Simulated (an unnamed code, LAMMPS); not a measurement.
**Molecular dynamics of glassy Na2Si4O9 (90 atoms)**

How do the atoms of glassy Na2Si4O9 (90 atoms) move, and what local order do they keep?

Method: Kohn-Sham DFT, PBE, PAW (set soft_2), plane waves, in the unnamed code.

Measured values to set the calculation against. Na-O nearest neighbour distance in sodium silicate glasses from Zotov and Keppler (1998), who studied sodium tetrasilicate glass by neutron diffraction (as quoted in “Computer modeling of natural silicate melts: what can we learn from ab   initio simulations”, 2009, arxiv:0907.2530): nearest Na–O distance 2.425 Å. Si-Na distance estimated from earlier sodium K-edge XAFS experiments (refs. 26, 27), quoted for comparison with the simulated glass (as quoted in “Structural and electronic properties of the sodium tetrasilicate glass   Na2Si4O9 from classical and ab initio molecular-dynamics   simulations”, 2001, arxiv:cond-mat/0109263): nearest Si–Na distance 3.8 Å; nearest Na–Na distance 3.2 Å.

Report form: the programs' logs are mostly left out.

## 1. The starting structure

The cell holds 90 atoms: 12 Na, 54 O and 24 Si. Its edges and angles: a = 10.817 Å, b = 10.817 Å, c = 10.817 Å, α = 90.0°, β = 90.0°, γ = 90.0°. 90 atoms (12 Na, 54 O, 24 Si) placed at random at 2.38 g/cm³, melted at 4500 K for 20 ps at fixed volume with the Morse and Coulomb pair potential with partial charges (Pedone, Malavasi, Menziani, Cormack and Segre, J. Phys. Chem. B 110, 11780 (2006)). Quenched from 4500 K to 300 K at 10 K/ps and fixed volume, held 5 ps.

Before any run, some limits are plain. The quench rate of 10 K/ps far exceeds what a furnace or splat quench reaches, so expect more defects and frozen-in strain than in a real sample. The starting topology of bonds comes from the classical model. The Brillouin zone is sampled at Γ only, in a cell whose shortest periodic width is 11 Å.

## 2. Making the structure

A classical potential makes the cell.

This step: classical MD, Morse and Coulomb pair potential with partial charges (Pedone, Malavasi, Menziani, Cormack and Segre, J. Phys. Chem. B 110, 11780 (2006)) (LAMMPS 22 Jul 2025 - Update 4).

Input file in.lmp:

```
# melt-quench of Na12O54Si24
units metal
atom_style charge
boundary p p p
region box block 0 10.8166 0 10.8166 0 10.8166
create_box 3 box
mass 1 22.9898   # Na
mass 2 15.9990   # O
mass 3 28.0850   # Si
create_atoms 1 random 12 508296 NULL overlap 1.5 maxtry 2000
create_atoms 2 random 54 508303 NULL overlap 1.5 maxtry 2000
create_atoms 3 random 24 508310 NULL overlap 1.5 maxtry 2000
pair_style hybrid/overlay pedone 5.5 coul/long 8.0
pair_coeff * * coul/long
pair_coeff 1 2 pedone 0.023363 1.763867 3.006315 5   # Na-O
pair_coeff 2 2 pedone 0.042395 1.379316 3.618701 22   # O-O
pair_coeff 2 3 pedone 0.340554 2.006700 2.100000 1   # Si-O
set type 1 charge 0.6
set type 2 charge -1.2
set type 3 charge 2.4
kspace_style pppm 1.0e-4
neigh_modify delay 0 every 1 check yes
thermo_style custom step time temp pe press density
thermo_modify norm yes
timestep 0.002
thermo 100
min_style cg
minimize 1e-4 1e-4 200 2000
reset_timestep 0
velocity all create 4500 508297 mom yes dist gaussian
fix lim all nve/limit 0.05
fix lan all langevin 4500 4500 0.2 508298 zero yes
thermo 500
run 1000 post no
# [... 7 lines left out ...]
fix md all nvt temp 4500 300 0.2
run 210000 post no
unfix md
thermo 1250
fix md all nvt temp 300 300 0.2
run 2500 post no
unfix md
write_dump all custom glass.dump id type xs ys zs modify sort id
```

Launch:

```
lmp -in in.lmp -log none -nocite
```

## 3. Single point at the start

The forces at the start show how far the geometry lies from a minimum of this functional.

Input file input.yaml:

```yaml
crystal:
  lattice:
    - [10.8166, 0.0, 0.0]
    - [0.0, 10.8166, 0.0]
    - [0.0, 0.0, 10.8166]
  atoms:
    - { symbol: Na, position: [0.71428, 0.9665, 0.51639] }
    - { symbol: Na, position: [0.96009, 0.74814, 0.85747] }
    - { symbol: Na, position: [0.54762, 0.9326, 0.03201] }
    - { symbol: Na, position: [0.40444, 0.25879, 0.90163] }
    - { symbol: Na, position: [0.40147, 0.1355, 0.30214] }
    - { symbol: Na, position: [0.30534, 0.81617, 0.24738] }
    - { symbol: Na, position: [0.91092, 0.97125, 0.7048] }
    - { symbol: Na, position: [0.51454, 0.89615, 0.28558] }
[... 78 atom lines left out ...]
    - { symbol: Si, position: [0.37431, 0.96781, 0.53912] }
    - { symbol: Si, position: [0.63958, 0.22328, 0.04227] }
    - { symbol: Si, position: [0.79658, 0.28791, 0.39307] }
    - { symbol: Si, position: [0.66398, 0.68957, 0.83065] }
kpoints:
  mp_grid: { grid: [1, 1, 1] }
hamiltonian:
  xc: pbe
scf:
  occupations: { method: gaussian, width: 0.025 }
output:
  forces: true
  stress: true
```

Launch:

```
dft run input.yaml --threads 4 --pin off --max-ram 8192MiB --backend cpu --events-out ev --progress --plain --runs-dir out
```

The job ended after 11 s (4 threads of Arm Neoverse V2, shared host; peak memory 1.5 GiB; 39 s of CPU time).

Read from the output:

```
free energy            : -63824.4791 eV
free energy per atom   : -709.1609 eV/atom
SCF cycles             : 9
pressure               : 4.903 GPa
r.m.s. force component : 1.286 eV/Å
longest force          : 5.556 eV/Å
Fermi energy           : 5.65 eV
```

The r.m.s. force component of 1.3 eV/Å and the pressure of 4.9 GPa set the starting point.

Length of the force by element:

| element | coordination | atoms | mean length of the force (eV/Å) | spread | least | most |
| --- | --- | --- | --- | --- | --- | --- |
| Na | all | 12 | 0.651 | 0.252 | 0.178 | 1.01 |
| O | all | 54 | 1.76 | 0.876 | 0.346 | 4.22 |
| Si | all | 24 | 2.91 | 1.07 | 1.22 | 5.56 |

## 4. Dynamics started at 300 K

A Langevin thermostat couples each atom to a heat bath, at the price of damped dynamics. The time step is 1.0 fs.

Edit input.yaml of step 3 so:

```diff
@@ -16 +16,8 @@
   stress: true
+md:
+  timestep: 1.0
+  n_steps: 318
+  ensemble: nvt_langevin
+  temperature: 300
+  initial_velocities: maxwell_boltzmann
+  seed: 6012
```

Wall time 38 min (4 threads); peak memory 1.6 GiB.

The program notes that the SCF threshold is loose for the stress and it switched symmetry off.

Rows from the run:

| time (fs) | T (K) | potential (meV/atom) |
| --- | --- | --- |
| 0.0 | 297 | 0.0 |
| 21.0 | 420 | -24.1 |
| 42.0 | 449 | -29.3 |
| 64.0 | 401 | -30.0 |
| 85.0 | 381 | -32.9 |
| 106.0 | 379 | -35.0 |
| 127.0 | 382 | -36.5 |
| 148.0 | 441 | -41.0 |
| 170.0 | 367 | -40.8 |
| 191.0 | 364 | -40.0 |
| 212.0 | 379 | -42.8 |
| 233.0 | 372 | -43.2 |
| 254.0 | 317 | -40.2 |
| 276.0 | 335 | -44.0 |
| 297.0 | 321 | -44.2 |
| 318.0 | 330 | -52.1 |

Mean square displacement from the first frame to the last: Na 0.50 Å², O 0.20 Å², Si 0.084 Å².

Table of mean square displacement by time lag:

| time lag (fs) | Na (Å²) | O (Å²) | Si (Å²) |
| --- | --- | --- | --- |
| 1.0 | 4.2e-5 | 5.7e-5 | 3.4e-5 |
| 7.0 | 0.00202 | 0.00261 | 0.00153 |
| 14.0 | 0.00787 | 0.00891 | 0.00503 |
| 20.0 | 0.0156 | 0.0153 | 0.00811 |
| 33.0 | 0.0392 | 0.0297 | 0.0128 |
| 40.0 | 0.0545 | 0.0377 | 0.0149 |
| 47.0 | 0.0710 | 0.0449 | 0.0169 |
| 53.0 | 0.0857 | 0.0501 | 0.0187 |
| 60.0 | 0.103 | 0.0554 | 0.0212 |
| 66.0 | 0.119 | 0.0600 | 0.0236 |
| 73.0 | 0.137 | 0.0658 | 0.0266 |
| 86.0 | 0.172 | 0.0772 | 0.0310 |
| 93.0 | 0.190 | 0.0838 | 0.0332 |
| 99.0 | 0.206 | 0.0897 | 0.0354 |
| 106.0 | 0.225 | 0.0966 | 0.0380 |
| 112.0 | 0.240 | 0.102 | 0.0401 |
| 119.0 | 0.258 | 0.109 | 0.0422 |
| 126.0 | 0.276 | 0.115 | 0.0439 |
| 139.0 | 0.307 | 0.126 | 0.0466 |
| 145.0 | 0.322 | 0.131 | 0.0475 |
| 152.0 | 0.338 | 0.136 | 0.0486 |
| 159.0 | 0.354 | 0.141 | 0.0501 |

Over the second half of 318 fs the temperature averages 347 K with swings of 24 K r.m.s. From first frame to last Na has the largest mean square displacement, 0.50 Å² at the end; the farthest move is 1.40 Å. The mean temperature of 347 K lies well off the 300 K of the input, so the thermostat hasn't yet brought the run to equilibrium. The count of bonds goes from 155 in the first frame to 154 in the last, by one set of cutoffs: 14 pairs passed out of them and 13 came within. The run spans 0.32 ps, too short for its means to be equilibrium values.

## 5. Distances and neighbours late in the run

The g(r) is a mean over the second half; what follows it is taken at the last frame.

Bonds before and after, by the cutoffs listed below:

| pair | bonds before | bonds after | mean before (Å) | mean after (Å) | spread before (Å) | spread after (Å) |
| --- | --- | --- | --- | --- | --- | --- |
| O-Si | 96 | 96 | 1.620 | 1.639 | 0.052 | 0.046 |
| O-Na | 59 | 58 | 2.556 | 2.503 | 0.294 | 0.288 |

Density 2.38 g/cm³, 14.06 Å³ an atom.

Mean of 14 frames. g(r), total and by pair (bins of 0.2 Å):

| r (Å) | total | O-O | O-Si | O-Na | Si-Si | Si-Na | Na-Na |
| --- | --- | --- | --- | --- | --- | --- | --- |
| 1.50 | 0.92 | 0.00 | 2.88 | 0.00 | 0.00 | 0.00 | 0.00 |
| 1.70 | 3.48 | 0.00 | 10.89 | 0.00 | 0.00 | 0.00 | 0.00 |
| 1.90 | 0.03 | 0.00 | 0.11 | 0.00 | 0.00 | 0.00 | 0.00 |
| 2.10 | 0.17 | 0.00 | 0.00 | 1.04 | 0.00 | 0.00 | 0.00 |
| 2.30 | 0.41 | 0.01 | 0.00 | 2.55 | 0.00 | 0.00 | 0.00 |
| 2.50 | 0.97 | 1.88 | 0.00 | 1.85 | 0.00 | 0.00 | 0.00 |
| 2.70 | 1.81 | 4.46 | 0.00 | 1.23 | 0.02 | 0.16 | 0.07 |
| 2.90 | 0.72 | 1.02 | 0.08 | 0.76 | 1.45 | 0.94 | 1.80 |
| 3.10 | 0.85 | 0.53 | 0.24 | 0.57 | 4.33 | 1.94 | 2.35 |
| 3.30 | 0.87 | 0.54 | 0.61 | 0.94 | 1.77 | 2.23 | 2.68 |
| 3.50 | 0.80 | 0.58 | 0.89 | 0.70 | 0.02 | 2.18 | 1.89 |
| 3.70 | 0.95 | 0.68 | 1.36 | 0.82 | 0.07 | 1.74 | 0.56 |
| 3.90 | 1.14 | 0.81 | 1.77 | 0.97 | 0.43 | 1.01 | 1.11 |
| 4.10 | 1.32 | 0.73 | 2.22 | 1.16 | 0.83 | 1.17 | 1.30 |
| 4.30 | 1.05 | 0.92 | 1.31 | 1.18 | 0.71 | 0.72 | 0.81 |
| 4.50 | 0.90 | 0.92 | 0.77 | 1.24 | 1.23 | 0.52 | 0.15 |
| 4.70 | 0.99 | 1.21 | 0.75 | 1.26 | 0.86 | 0.60 | 0.48 |
| 4.90 | 1.12 | 1.48 | 0.73 | 1.11 | 1.28 | 1.00 | 0.63 |
| 5.10 | 1.08 | 1.35 | 0.79 | 0.97 | 1.45 | 1.11 | 0.60 |
| 5.30 | 0.97 | 1.17 | 0.76 | 0.96 | 1.19 | 0.84 | 0.44 |

Bonds by pair of elements; cutoffs follow the first minimum of g(r), held within bounds set by covalent radii, and pairs that aren't listed don't count as bonded:

| pair A-B | cutoff (Å) | bonds | mean length (Å) | spread (Å) | shortest (Å) | B about A | A about B |
| --- | --- | --- | --- | --- | --- | --- | --- |
| O-Si | 2.16 | 96 | 1.64 | 0.046 | 1.53 | 1.78 | 4 |
| O-Na | 3.08 | 58 | 2.50 | 0.288 | 2.07 | 1.07 | 4.83 |

How many atoms have how many bonded neighbours:

| element | mean | 2 | 3 | 4 | 5 | 6 | 7 |
| --- | --- | --- | --- | --- | --- | --- | --- |
| Na | 4.83 | 0 | 1 | 5 | 3 | 1 | 2 |
| O | 2.85 | 19 | 25 | 9 | 1 | 0 | 0 |
| Si | 4 | 0 | 0 | 24 | 0 | 0 | 0 |

Bond angles, per cent of each kind in bins of 5°:

| angle (°) | O-Si-O | O-Na-O | Na-O-Si | Si-O-Si | Na-O-Na |
| --- | --- | --- | --- | --- | --- |
| 50–55 | 0.0 | 4.2 | 0.0 | 0.0 | 0.0 |
| 55–60 | 0.0 | 6.7 | 0.0 | 0.0 | 0.0 |
| 60–65 | 0.0 | 5.0 | 0.0 | 0.0 | 0.0 |
| 65–70 | 0.0 | 3.3 | 0.0 | 0.0 | 3.1 |
| 70–75 | 0.0 | 3.3 | 3.6 | 0.0 | 0.0 |
| 75–80 | 0.0 | 3.3 | 4.8 | 0.0 | 0.0 |
| 80–85 | 0.0 | 2.5 | 4.8 | 0.0 | 18.8 |
| 85–90 | 0.0 | 6.7 | 7.1 | 0.0 | 15.6 |
| 90–95 | 0.7 | 5.0 | 13.1 | 0.0 | 6.2 |
| 95–100 | 4.2 | 6.7 | 4.8 | 0.0 | 9.4 |
| 100–105 | 22.2 | 8.3 | 8.3 | 0.0 | 12.5 |
| 105–110 | 27.1 | 7.5 | 8.3 | 0.0 | 12.5 |
| 110–115 | 27.8 | 7.5 | 16.7 | 0.0 | 0.0 |
| 115–120 | 13.2 | 3.3 | 3.6 | 0.0 | 0.0 |
| 120–125 | 2.1 | 4.2 | 7.1 | 4.8 | 3.1 |
| 125–130 | 2.8 | 5.0 | 4.8 | 11.9 | 0.0 |
| 130–135 | 0.0 | 5.8 | 3.6 | 14.3 | 15.6 |
| 135–140 | 0.0 | 3.3 | 3.6 | 9.5 | 0.0 |
| 140–145 | 0.0 | 0.0 | 2.4 | 16.7 | 0.0 |
| 145–150 | 0.0 | 0.8 | 1.2 | 7.1 | 0.0 |
| 150–155 | 0.0 | 1.7 | 1.2 | 7.1 | 0.0 |
| 155–160 | 0.0 | 1.7 | 1.2 | 11.9 | 0.0 |
| 160–165 | 0.0 | 2.5 | 0.0 | 9.5 | 3.1 |
| 165–170 | 0.0 | 1.7 | 0.0 | 2.4 | 0.0 |
| 170–175 | 0.0 | 0.0 | 0.0 | 0.0 | 0.0 |
| 175–180 | 0.0 | 0.0 | 0.0 | 4.8 | 0.0 |

Bond angles (no mean is given where the spread exceeds 20°):

| angle | count | mean (°) | spread (°) |
| --- | --- | --- | --- |
| O-Si-O | 144 | 109 | 6.3 |
| O-Na-O | 120 | - | - |
| Na-O-Si | 84 | 107 | 19.3 |
| Si-O-Si | 42 | 145 | 14.5 |
| Na-O-Na | 32 | - | - |

Oxygen atoms by the number of network formers (Si, P, Ge, B, Al, As, Ga) bound to them:

| network formers bound to O | O atoms | per cent |
| --- | --- | --- |
| 0 | 0 | 0 |
| 1 | 12 | 22.2 |
| 2 | 42 | 77.8 |

Network units: each former by its oxygen neighbours and how many of them bridge to another former:

| former | O neighbours | bridging O | atoms |
| --- | --- | --- | --- |
| Si | 4 | 2 | 1 |
| Si | 4 | 3 | 10 |
| Si | 4 | 4 | 13 |

Bond length by coordination (bonds to H left out):

| element | coordination | atoms | mean bond length (Å) |
| --- | --- | --- | --- |
| Na | 3 | 1 | 2.31 |
| Na | 4 | 5 | 2.41 |
| Na | 5 | 3 | 2.56 |
| Na | 6 | 1 | 2.63 |
| Na | 7 | 2 | 2.57 |
| O | 2 | 19 | 1.64 |
| O | 3 | 25 | 2.02 |
| O | 4 | 9 | 2.15 |
| O | 5 | 1 | 2.31 |

Rings of the network by King's shortest-path rule, up to 12 atoms, one path for each pair of neighbours; H, halogens, alkali and alkaline-earth atoms are left out, and the last column divides by all other atoms, bonded or not:

| ring size (atoms) | rings | per network atom |
| --- | --- | --- |
| 8 | 4 | 0.051 |
| 10 | 4 | 0.051 |
| 12 | 5 | 0.064 |

For some of the pairs, g(r) has its first main peak near 2.6 Å (O-O), 1.6 Å (O-Si), 2.3 Å (O-Na), 3.1 Å (Si-Si) and 3.4 Å (Si-Na). By these cutoffs 42 % of Na atoms have 4, 46 % of O atoms have 3 and all Si atoms have 4 bonded neighbours. The O-Si-O angle averages 109° with a spread of 6°. 78 % of the oxygens bridge two formers (Si) and 22 % are non-bridging. The commonest Si unit has 4 oxygens, 4 of them shared with other formers (13 of 24 atoms). Rings of 12 atoms are the most common (38 % of those counted); sizes run from 8 to 12, where the search stops.

(Continued in part 2 of 2.)

[Logs are printed without paths, hosts, clocks, repeated set-up lines and the standing remarks that a program may print on its own settings, such as how far it seeks lower states.]

[Hosts, paths, dates, database ids (printed as entryN), source tags and the programs' standing remarks are cut or masked in the printed files.]
